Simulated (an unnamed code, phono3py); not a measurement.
**NaCl (Fm-3m): lattice thermal conductivity**

Wanted: κ(T), lifetimes and mean free paths for NaCl.

What experiment has found for this phase:
- thermal conductivity 7.1 W/m/K near room temperature (given in “Combining the AFLOW GIBBS and Elastic Libraries to efficiently and robustly screen thermo-mechanical properties of solids”, 2017, arXiv:1611.05714)
- thermal conductivity 7.1 W/m/K near room temperature (given in “Predicting the lattice thermal conductivity of solids by solving the Boltzmann transport equation: AFLOW - AAPL an automated, accurate and efficient framework”, 2017, arXiv:1611.05481)

Method: DFT PBEsol, scalar-relativistic, plane waves, PAW, in the unnamed code.

The database entry behind the starting cell differs from later determinations by our own check (an axis about 0.4 % short against later determinations), so it need not match the best structure at ambient conditions.

## Step 1: The structure

The structure is cubic, space group Fm-3m (No. 225). Conventional cell: a = 5.620 Å, b = 5.620 Å, c = 5.620 Å, α = 90.00°, β = 90.00°, γ = 90.00°. Nearest to Na lie 6 Cl at 2.81 Å. Cl has 6 Na at 2.81 Å nearest. Farther neighbours and most contacts between anions are not listed.

## Step 2: Probe on a coarse mesh

A cheap single point shows whether the cell is a metal or an insulator and how far it is from rest; that sets the k-mesh and the occupations of what follows.

Input file input.yaml:

```yaml
crystal:
  lattice:
    - [0.0, 2.81, 2.81]
    - [2.81, 0.0, 2.81]
    - [2.81, 2.81, 0.0]
  atoms:
    - { symbol: Na, position: [0.0, 0.0, 0.0] }
    - { symbol: Cl, position: [0.5, 0.5, 0.5] }
kpoints:
  mp_grid: { grid: [6, 6, 6] }
hamiltonian:
  xc: pbesol
scf:
  occupations: { method: gaussian, width: 0.1 }
output:
  forces: true
  stress: true
  eigenvalues: true
```

On the command line:

```sh
$ dft run input.yaml --threads 8 --pin off --max-ram 16384MiB --backend cpu --events-out ev --progress --plain --runs-dir out
```

Numbers of over 12 decimals in the logs are rounded to 6 here.

The program printed:

```text
Engine: dft, x86_64-unknown-linux-gnu
Pseudopotentials: kind: paw
Pseudopotential: Na, paw, valence charge 9, recommended cutoff 420 eV (normal), Na.paw
Pseudopotential: Cl, paw, valence charge 7, recommended cutoff 420 eV (normal), Cl.paw
Functional definition: PBEsol
  exchange = pbesol_x
  correlation = pbesol_c
Crystal: 2 atoms, lattice volume = 44.376 Å³
Basis set: ecut = 420 eV, 893 PW (Γ), exchange–correlation on 54×54×54 points (8 copies of the dense FFT grid, shifted against one another)
Bands: 12, of which v1, the nominal top of the filled ones, is band 8 counted from 1 (7 counted from 0)
Symmetry: 48 space group operations
Space group: Fm-3m (ITA 225), of the structure as read, at distance tolerance 3.5e-5 Å
k-points: 16 of 216
Non-local potential: Na, projectors of the file, l = 0: 3, l = 1: 2, l = 2: 1
Non-local potential: Cl, projectors of the file, l = 0: 2, l = 1: 2, l = 2: 2
PAW form: soft (Blöchl's): semilocal exchange-correlation on the pseudo side does not see the compensation charge
PAW frozen core: Na, regenerated for the run's functional, and the local potential with it (the file was generated under x = pbe(κ = 0.804, μ = 0.219515), c = pbe(β = 0.066725))
PAW frozen core: Cl, regenerated for the run's functional, and the local potential with it (the file was generated under x = pbe(κ = 0.804, μ = 0.219515), c = pbe(β = 0.066725))
PAW one-centre angular grid: Na, 110 points (default); XC on 64 Gauss nodes
PAW one-centre angular grid: Cl, 110 points (default); XC on 64 Gauss nodes
Initial density: superposition of atomic densities (neutral atoms: chi_scale 0, normalization atom), corrected by the library's trained network
Initial wavefunctions: pseudopotential atomic-orbital guess
Functional: x = pbesol(κ = 0.804, μ = 0.123457), c = pbesol(β = 0.046)
SCF iter   1: F=—  HF=-2540.289135 eV  |F-HF|=—  |Δ(HF+E_count)|=         —  Δρ=2.79e-3  dr2=3.74e-3  ethr=1.77e-3  ⟨swp⟩=5.1  Hψ=1100  notcnv=0
preconditioner: auto → none  [insulator: Δε(μ)=4.919 eV  Ē_g=20.728 eV  σ=0.100 eV  W_gap=1.00  n_scr=14 (ndim 8)  ℏωp=20.9 eV  f_vac=0.032  D(μ)=0.00/eV (n_scr^D=0)  ε∞_Penn≈2.0]
SCF iter   2: F=—  HF=-2540.286488 eV  |F-HF|=—  |Δ(HF+E_count)|=   2.65e-3  Δρ=1.26e-3  dr2=8.91e-4  ethr=2.34e-5  ⟨swp⟩=2.7  Hψ=425  notcnv=0
SCF iter   3: F=—  HF=-2540.286452 eV  |F-HF|=—  |Δ(HF+E_count)|=   3.58e-5  Δρ=8.73e-4  dr2=4.82e-4  ethr=5.57e-6  ⟨swp⟩=2.1  Hψ=264  notcnv=0
SCF iter   4: F=—  HF=-2540.286286 eV  |F-HF|=—  |Δ(HF+E_count)|=   1.66e-4  Δρ=2.12e-4  dr2=2.17e-5  ethr=3.01e-6  ⟨swp⟩=2.0  Hψ=240  notcnv=0
SCF iter   5: F=—  HF=-2540.286310 eV  |F-HF|=—  |Δ(HF+E_count)|=   2.38e-5  Δρ=5.13e-5  dr2=2.08e-6  ethr=1.36e-7  ⟨swp⟩=2.2  Hψ=268  notcnv=0
SCF iter   6: F=—  HF=-2540.286310 eV  |F-HF|=—  |Δ(HF+E_count)|=   4.46e-7  Δρ=1.85e-5  dr2=2.70e-7  ethr=1.30e-8  ⟨swp⟩=2.1  Hψ=230  notcnv=0
SCF iter   7: F=-2540.286310 eV  HF=-2540.286310 eV  |F-HF|=7.23e-9  |Δ(HF+E_count)|=   6.42e-8  Δρ=3.80e-6  dr2=1.14e-8  ethr=6.25e-10  ⟨swp⟩=4.0  Hψ=567  notcnv=0
SCF 1 converged in 7 iterations: F = -2540.286310 eV  dr2 = 1.14e-8
  greatest PAW one-centre occupation: 0.999 electrons in one spin orbital (limit 2), on the Na atom at site 0 (counted from 0), in its partial waves of l = 0
SCF converged after 7 iterations
Free energy (F): -2540.286310 eV
Harris-Foulkes:  -2540.286310 eV  (|F-HF|=7.23e-9)
Internal energy: -2540.286310 eV  (E = F + TS)
E sigma→0 (E₀):  -2540.286310 eV
Fermi energy:    3.617503 eV
--- Per-component energies (eV) ---
  E_band       = -232.669634
  E_kinetic    = 282.527192
  E_local      = -1524.122748  (includes V_loc(G=0)·N_el)
  E_nonlocal   = 144.804731
  E_hartree    = 536.134836
  E_xc         = -144.955813
  E_vxc        = -171.796135  (∫ρ·V_xc dr)
  E_paw        = -895.322554  (= ΣΔE_a)
  E_vpaw       = -36.353585  (= ΣTr[D̂ρ^β])
  E_aug_tail   = 0.000077  (compensation charges beyond the density's cutoff)
  E_ewald      = -939.485157
  E_core_change = 0.133126  (= ΣΔE_core)
  E_smearing   = -0.000000  (= −TS)
  E_closure    = -0.000000  (closes the sum)
  Σ components = -2540.286310   (vs F -2540.286310, Δ=0.00e0)
--- Forces (eV/Å), atoms counted from 1 ---
  atom   1  Na    -0.00000000     0.00000000    -0.00000000
  atom   2  Cl     0.00000000    -0.00000000    -0.00000000
  max |Σ_I F_I| component: 3.20e-30 eV/Å
--- Stress (GPa, compression-positive) ---
       -0.241875       0.000000       0.000000
        0.000000      -0.241875      -0.000000
        0.000000       0.000000      -0.241875
  P = ⅓ Tr σ = -0.2419 GPa (-2.419 kbar)
--- Band table (eV; the first three rows and the last of 16) ---
  k-point 0: bands = [... 4 lower, -11.5364, 1.1291, 1.1291, 1.1291, 6.1037, 12.0355, 12.0355, 12.0355]
  k-point 1: bands = [... 4 lower, -11.4519, 0.5003, 1.0570, 1.0570, 6.9328, 11.2530, 12.3214, 12.3214]
  k-point 2: bands = [... 4 lower, -11.2754, -0.4638, 0.9197, 0.9197, 8.0239, 11.0894, 12.1490, 12.1490]
  k-point 15: bands = [... 4 lower, -11.1201, -0.3680, 0.1792, 0.3861, 9.4344, 9.8170, 11.4824, 13.0726]
```

Elapsed: 0.52 s, on 8 threads of AMD EPYC 7R43, shared host; peak memory 0.32 GiB.

Reading the cycles: dr2 is the Hartree energy of the density residual (eV), the measure of convergence; HF is the Harris–Foulkes estimate of the energy, which meets the free energy F at convergence.

This step gave:

```yaml
pressure: -0.2419 GPa
gap_on_the_k_mesh: 4.975 eV
volume_per_atom: 22.19 Å³
```

The start is under -0.24 GPa at this level and looks like an insulator or semiconductor on this mesh.

## Step 3: Relaxation

The vibrations must be taken about the equilibrium of this functional, not about the starting cell, so the structure is relaxed.

input.yaml, the sections that differ from step 2:

```yaml
kpoints:
  mp_grid: { grid: [8, 8, 8] }
scf:
  occupations: { method: gaussian, width: 0.02 }
output:
  forces: true
  stress: true
  eigenvalues: true
  write_density: true
  write_potential: true
  elf: true
  volumetric_format: npy
relax:
  adjacent_minimum: "off"
  f_tol: 0.005
  max_steps: 80
  cell: { stress_tol: 0.05 }
# crystal, hamiltonian: as in step 2
```

The program printed:

```text
[...]
Crystal: 2 atoms, lattice volume = 44.376 Å³
Basis set: ecut = 420 eV, 893 PW (Γ), exchange–correlation on 54×54×54 points (8 copies of the dense FFT grid, shifted against one another)
Bands: 12, of which v1, the nominal top of the filled ones, is band 8 counted from 1 (7 counted from 0)
Symmetry: 48 space group operations
[...]
k-points: 29 of 512
[...]
SCF iter   1: F=—  HF=-2540.289201 eV  |F-HF|=—  |Δ(HF+E_count)|=         —  Δρ=2.83e-3  dr2=3.82e-3  ethr=1.77e-3  ⟨swp⟩=6.0  Hψ=2044  notcnv=0
[...]
SCF iter   6: F=-2540.286338 eV  HF=-2540.286338 eV  |F-HF|=5.03e-8  |Δ(HF+E_count)|=   2.94e-7  Δρ=1.09e-5  dr2=9.54e-8  ethr=6.25e-10  ⟨swp⟩=6.0  Hψ=1887  notcnv=0
SCF 1 converged in 6 iterations: F = -2540.286338 eV  dr2 = 9.54e-8
[...]
relax step   1: F+E_penalty+E_count = -2540.28633845 eV  Δ(F+E_penalty+E_count) = +0.000e0 eV  max|allowed force component| = 1.742e-30 eV/Å  Δτ_max = 0.0000 Å  P = -0.242 GPa  Ω = 44.376 Å³  (6 SCF iters, dr2 threshold 1.00e-7 eV, accepted)
Crystal: 2 atoms, lattice volume = 44.097 Å³
Basis set: ecut = 420 eV, 869 PW (Γ), exchange–correlation on 54×54×54 points (8 copies of the dense FFT grid, shifted against one another)
[...]
iter 1 solved again at ethr=2.84e-7 eV; its pass at ethr=3.10e-3 eV (dr2=4.54e-5 eV) is discarded
[...]
SCF iter   4: F=-2540.286628 eV  HF=-2540.286628 eV  |F-HF|=6.42e-9  |Δ(HF+E_count)|=   1.97e-7  Δρ=5.30e-6  dr2=1.82e-8  ethr=9.17e-10  ⟨swp⟩=8.1  Hψ=2251  notcnv=0
SCF 2 converged in 4 iterations: F = -2540.286628 eV  dr2 = 1.82e-8
relax step   2: F+E_penalty+E_count = -2540.28662772 eV  Δ(F+E_penalty+E_count) = -2.893e-4 eV  max|allowed force component| = 1.085e-29 eV/Å  Δτ_max = 0.0000 Å  P = -0.085 GPa  Ω = 44.097 Å³  energy of the carried Pulay correction = +3.818e-6 eV  (4 SCF iters, dr2 threshold 1.47e-7 eV, accepted)
Crystal: 2 atoms, lattice volume = 43.949 Å³
[...]
SCF iter   4: F=-2540.286668 eV  HF=-2540.286668 eV  |F-HF|=1.71e-9  |Δ(HF+E_count)|=   3.46e-8  Δρ=3.05e-6  dr2=6.08e-9  ethr=1.12e-10  ⟨swp⟩=5.3  Hψ=1926  notcnv=0
SCF 3 converged in 4 iterations: F = -2540.286668 eV  dr2 = 6.08e-9
relax step   3: F+E_penalty+E_count = -2540.28666821 eV  Δ(F+E_penalty+E_count) = -4.049e-5 eV  max|allowed force component| = 1.980e-30 eV/Å  Δτ_max = 0.0000 Å  P = +0.002 GPa  Ω = 43.949 Å³  energy of the carried Pulay correction = +5.860e-6 eV  (4 SCF iters, dr2 threshold 1.79e-8 eV, accepted)
[...]
SCF iter   1: F=—  HF=-2540.286630 eV  |F-HF|=—  |Δ(HF+E_count)|=         —  Δρ=6.05e-6  dr2=1.78e-8  ethr=4.32e-6  ⟨swp⟩=2.9  Hψ=2909  notcnv=0
eigensolver tolerance schedule: the retry pair's looser diagonalisation over-reported the residual by 38947.71 of it (diagonalisation noise at an unbounded share of the residual, at the tolerance the schedule requests for it); recorded, not acted on — ethr = c·dr2/N_el stays at c = 1.0e-1
[...]
SCF iter   2: F=—  HF=-2540.286662 eV  |F-HF|=—  |Δ(HF+E_count)|=   3.15e-5  Δρ=3.73e-6  dr2=5.53e-9  ethr=1.11e-10  ⟨swp⟩=2.6  Hψ=648  notcnv=0
[...]
SCF iter   6: F=-2540.286662 eV  HF=-2540.286662 eV  |F-HF|=2.73e-12  |Δ(HF+E_count)|=  6.37e-12  Δρ=7.08e-8  dr2=2.31e-12  ethr=1.00e-12  ⟨swp⟩=5.0  Hψ=1139  notcnv=0
SCF 4 converged in 6 iterations: F = -2540.286662 eV  dr2 = 2.31e-12
relax step   4: F+E_penalty+E_count = -2540.28666154 eV  Δ(F+E_penalty+E_count) = +6.669e-6 eV  max|allowed force component| = 1.894e-30 eV/Å  Δτ_max = 0.0000 Å  P = +0.002 GPa  Ω = 43.949 Å³  stress off target by 2.08e-3 GPa  SCF on the basis re-selected at this cell (its energy is not comparable with the rows above)  (6 SCF iters)
basis re-selected at this cell: Δ(F+E_penalty+E_count) = +6.669e-6 eV, ΔP = +0.000 GPa vs the last step (what re-selecting the basis moved, of the pressure what is left beyond the Pulay correction that the steps carried, after the strain that the cell walked since its last selection, with what the two solves' SCF thresholds leave and, on support functions, any second-order correction that the steps lacked; it is no m [...]
SCF converged after 6 iterations
Free energy (F): -2540.286662 eV
[...]
Internal energy: -2540.286662 eV  (E = F + TS)
E sigma→0 (E₀):  -2540.286662 eV
Fermi energy:    3.709126 eV
[...]
--- Stress (GPa, compression-positive) ---
        0.002085      -0.000000      -0.000000
       -0.000000       0.002085      -0.000000
       -0.000000      -0.000000       0.002085
  P = ⅓ Tr σ = 0.0021 GPa (0.021 kbar)
--- Band table (eV; the first three rows and the last of 29) ---
  k-point 0: bands = [... 4 lower, -11.4845, 1.2037, 1.2037, 1.2037, 6.2145, 12.1179, 12.1179, 12.1179]
  k-point 1: bands = [... 4 lower, -11.4339, 0.8111, 1.1602, 1.1602, 6.7265, 11.5803, 12.3141, 12.3141]
  k-point 2: bands = [... 4 lower, -11.3082, 0.0430, 1.0589, 1.0589, 7.7007, 11.0614, 12.4223, 12.4223]
  k-point 28: bands = [... 4 lower, -11.0520, -0.0551, -0.0551, 0.4078, 9.9994, 10.7474, 10.7474, 12.4770]
--- Relaxed structure (3 steps of the walk, 3 accepted, 1 SCFs on fresh bases) ---
  F+E_penalty+E_count = -2540.28666154 eV   max|allowed force component| = 1.894e-30 eV/Å   (the final SCF, on the basis selected at the relaxed cell)
  cell:  # Å, volume = 43.9488 Å³
    - [0, 2.800952, 2.800952]
    - [2.800952, 0, 2.800952]
    - [2.800952, 2.800952, 0]
  atoms:
    - { symbol: Na, position: [0, 0, 0] }
    - { symbol: Cl, position: [0.5, 0.5, 0.5] }
```

It took 2.1 s on 8 threads; peak memory 0.37 GiB.

Step by step:

| step | energy less that of the first step (eV) | largest force component (eV/Å) | pressure (GPa) | volume (Å³) |
| --- | --- | --- | --- | --- |
| 1 | 0.0000 | 0.0000 | -0.24 | 44.38 |
| 2 | -0.0003 | 0.0000 | -0.08 | 44.10 |
| 3 | -0.0003 | 0.0000 | 0.00 | 43.95 |
| 4* | -0.0003 | 0.0000 | 0.00 | 43.95 |

Relaxation steps marked * repeat the geometry before them on a plane-wave basis chosen anew for their cell, so energy and pressure can jump there.

Forces are held to the 48 operations that the run works with; a distortion that breaks them can't arise in this run.

| conventional cell, symmetrised | before | after | change |
| --- | --- | --- | --- |
| a (Å) | 5.620 | 5.602 | -0.3 % |
| b (Å) | 5.620 | 5.602 | -0.3 % |
| c (Å) | 5.620 | 5.602 | -0.3 % |
| volume (Å³/atom) | 22.19 | 21.97 | -1.0 % |

The relaxed structure:

```xyz
2
Lattice="0.0000 2.8010 2.8010 2.8010 0.0000 2.8010 2.8010 2.8010 0.0000" Properties=species:S:1:pos:R:3 pbc="T T T"
Na    0.0000    0.0000    0.0000
Cl    2.8010    2.8010    2.8010
```

This step gave:

| Item | Value |
| --- | --- |
| pressure | 0.002085 GPa |
| gap on the k-mesh | 5.011 eV |
| volume per atom | 21.97 Å³ |

ELF in the ac plane of the conventional cell at fractional y = 0.000, with atoms of Na and Cl within 0.2 Å of it. It is the smooth field of the valence electrons, not physical close to the nuclei.

Ten even steps from '0' (0.02) to '9' (0.86), each cell a mean:
```
4620699769982055
5400589999972025
1000268999840000
2210025665310022
8862000000001478
9996100232003899
8998204665205999
4898215436306996
6998205546206997
9997202554005899
9984000010002689
6531002222100256
0000147888620000
3200389999961002
6520599989982046
3630699648982154
```
Columns run along a (5.6 Å), rows up along c (5.6 Å), edges of the conventional cell, whose origin can differ from the input's. Atoms in or near the plane, at fractional coordinates: Na at (0.00, 0.00), Na at (0.50, 0.50), Cl at (0.50, 0.00), Cl at (0.00, 0.50).

Electrostatic potential energy in the ac plane of the conventional cell at fractional y = 0.000, with atoms of Na and Cl within 0.2 Å of it. With pseudopotentials it is smooth inside the atoms' cores, unlike the true potential.

Ten even steps from '_' (-57 eV) to '@' (7 eV), each cell a mean:
```
__--%%@@@@%%==....::##@@@@@@**..
++##@@@@@@@@##====**%%@@@@@@%%**
@@@@@@@@@@@@@@%%%%@@@@@@@@@@@@@@
@@@@@@@@@@@@@@@@@@@@@@@@@@@@@@@@
@@@@@@@@@@@@@@@@@@@@@@@@@@@@@@@@
**%%@@@@@@@@@@%%%%%%@@@@@@@@%%##
::==%%@@@@@@##--::**%%@@@@@@**::
__::**@@@@@@++____::%%@@@@%%==..
..::##@@@@@@**..__--%%@@@@%%==..
==**%%@@@@@@%%**++##@@@@@@@@##==
%%@@@@@@@@@@@@@@@@@@@@@@@@@@@@%%
@@@@@@@@@@@@@@@@@@@@@@@@@@@@@@@@
@@@@@@@@@@@@@@@@@@@@@@@@@@@@@@@@
%%%%@@@@@@@@%%##**%%@@@@@@@@@@%%
::**%%@@@@@@**::::==%%@@@@@@##--
__::%%@@@@%%==..__::**@@@@@@++__
```
Columns run along a (5.6 Å; values clipped at the 3rd and 97th percentile), rows up along c (5.6 Å), edges of the conventional cell, whose origin can differ from the input's. Atoms in or near the plane, at fractional coordinates: Na at (0.00, 0.00), Na at (0.50, 0.50), Cl at (0.50, 0.00), Cl at (0.00, 0.50).

Valence density in the ac plane of the conventional cell at fractional y = 0.000, with atoms of Na and Cl within 0.2 Å of it. It is the smooth field of the valence electrons, not physical close to the nuclei.

Values in e/Å³, 16 rows by 16 columns, each cell a mean:
```
13  5  0  0  0  1  1  1  1  2  1  0  0  0  2 10
 2  1  0  0  0  0  1  1  2  1  1  0  0  0  0  2
 0  0  0  0  0  0  0  1  1  0  0  0  0  0  0  0
 0  0  0  0  0  0  0  0  0  0  0  0  0  0  0  0
 0  0  0  0  0  0  0  0  0  0  0  0  0  0  0  0
 1  1  0  0  0  0  0  0  1  0  0  0  0  0  1  1
 2  2  1  0  0  0  1  5  7  2  0  0  0  0  1  2
 0  2  1  0  0  0  2 13 17  7  1  0  0  1  2  1
 1  2  1  0  0  0  2 10 13  5  0  0  0  1  1  1
 2  1  1  0  0  0  0  2  2  1  0  0  0  0  1  1
 1  0  0  0  0  0  0  0  0  0  0  0  0  0  0  1
 0  0  0  0  0  0  0  0  0  0  0  0  0  0  0  0
 0  0  0  0  0  0  0  0  0  0  0  0  0  0  0  0
 1  0  0  0  0  0  1  1  1  1  0  0  0  0  0  0
 7  2  0  0  0  0  1  2  2  2  1  0  0  0  1  5
17  7  1  0  0  1  2  1  0  2  1  0  0  0  2 13
```
Columns run along a (5.6 Å), rows up along c (5.6 Å), edges of the conventional cell, whose origin can differ from the input's. Atoms in or near the plane, at fractional coordinates: Na at (0.00, 0.00), Na at (0.50, 0.50), Cl at (0.50, 0.00), Cl at (0.00, 0.50).

## Step 4: Relaxing to small residual forces and stress

The relaxation is repeated with tighter thresholds on force and stress, since phonons are sensitive to what is left; a change of mesh or smearing in the input moves the cell too.

Input file input.yaml:

```yaml
crystal:
  lattice:
    - [0.0, 2.8009524236, 2.8009524236]
    - [2.8009524236, 0.0, 2.8009524236]
    - [2.8009524236, 2.8009524236, 0.0]
  atoms:
    - { symbol: Na, position: [0.0, 0.0, 0.0] }
    - { symbol: Cl, position: [0.5, 0.5, 0.5] }
kpoints:
  mp_grid: { grid: [9, 9, 9] }
hamiltonian:
  xc: pbesol
scf:
  occupations: { method: fixed }
output:
  forces: true
  stress: true
  eigenvalues: true
relax:
  adjacent_minimum: "off"
  f_tol: 0.001
  max_steps: 60
  cell: { stress_tol: 0.01 }
```

The program printed:

```text
[...]
Crystal: 2 atoms, lattice volume = 43.949 Å³
Basis set: ecut = 420 eV, 869 PW (Γ), exchange–correlation on 54×54×54 points (8 copies of the dense FFT grid, shifted against one another)
Bands: 12, of which v1, the nominal top of the filled ones, is band 8 counted from 1 (7 counted from 0)
Symmetry: 48 space group operations
[...]
k-points: 35 of 729
[...]
k-point 34: bands = [... 4 lower, -11.0581, -0.1981, 0.0653, 0.4815, 10.0065, 10.4720, 10.8164, 12.7895]
--- Relaxed structure (1 steps of the walk, 1 accepted, 1 SCFs on fresh bases) ---
[...]
cell:  # Å, volume = 43.9488 Å³
    - [0.0, 2.8009524236, 2.8009524236]
    - [2.8009524236, 0.0, 2.8009524236]
    - [2.8009524236, 2.8009524236, 0.0]
  atoms:
    - { symbol: Na, position: [0.0, 0.0, 0.0] }
    - { symbol: Cl, position: [0.5, 0.5, 0.5] }
[key lines of the parts left out:]
SCF converged after 7 iterations
Free energy (F): -2540.286663 eV
Fermi energy:    1.203670 eV
P = ⅓ Tr σ = 0.0021 GPa (0.021 kbar)
```

Run time: 1.3 s. Hardware: 8 threads; peak memory 0.35 GiB; 5.6 s of CPU time.

Little changed from the start: no atom moved by 0.005 Å and no cell edge by 0.1 %.

This step gave:

- pressure: 0.002051 GPa

The residual pressure is 0.0021 GPa, small enough for phonons.

## Step 5: An input with a fault

This input was changed on purpose, to see how the program answers.

input.yaml, the sections that differ from step 4:

```yaml
kpoints:
  mp_grid: { grid: [6, 6, 6] }
scf:
  occupations: { method: fixed }
  max_iter: 60
output:
  eigenvalues: true
phonons:
  supercell: [2, 2, 2]
  dielectric: false
  third_order: { supercell: [2, 2, 2], pair_cutoff: 2.951 }
  lattice_thermal_conductivity:
    qmesh: [9, 9, 9]
    temperatures: [300]
    isotope_mass_variance:
      - { species: Cl, variance: 0.0005827 }
      - { species: Na, variance: 0.0 }
    delta_function: { method: gaussian }
# crystal, hamiltonian: as in step 4
# relax: removed
```

The program printed:

```text
Error: invalid value for `phonons.lattice_thermal_conductivity.delta_function.standard_deviation`: required by method: gaussian — the width has no default, since the result must be converged in it; set standard_deviation (e.g. 0.4 meV), or use method: tetrahedron, which has no width
```

Wall time 0.06 s (8 threads); peak memory 0.04 GiB.

The input was rejected at the start.

The program's message: “Error: invalid value for `phonons.lattice_thermal_conductivity.delta_function.standard_deviation`: required by method: gaussian — the width has no default, since the result must be converged in it; se …”

The fault put into the input: a Gaussian without its width.

[end of part 1 of 4]

[Logs are printed without paths, hosts, clocks, repeated set-up lines and the standing remarks that a program may print on its own settings, such as how far it seeks lower states.]

[Hosts, paths, dates, database ids (printed as entryN), source tags and the programs' standing remarks are cut or masked in the printed files.]

[A step with changed settings may run another functional than the one named; its input shows which.]
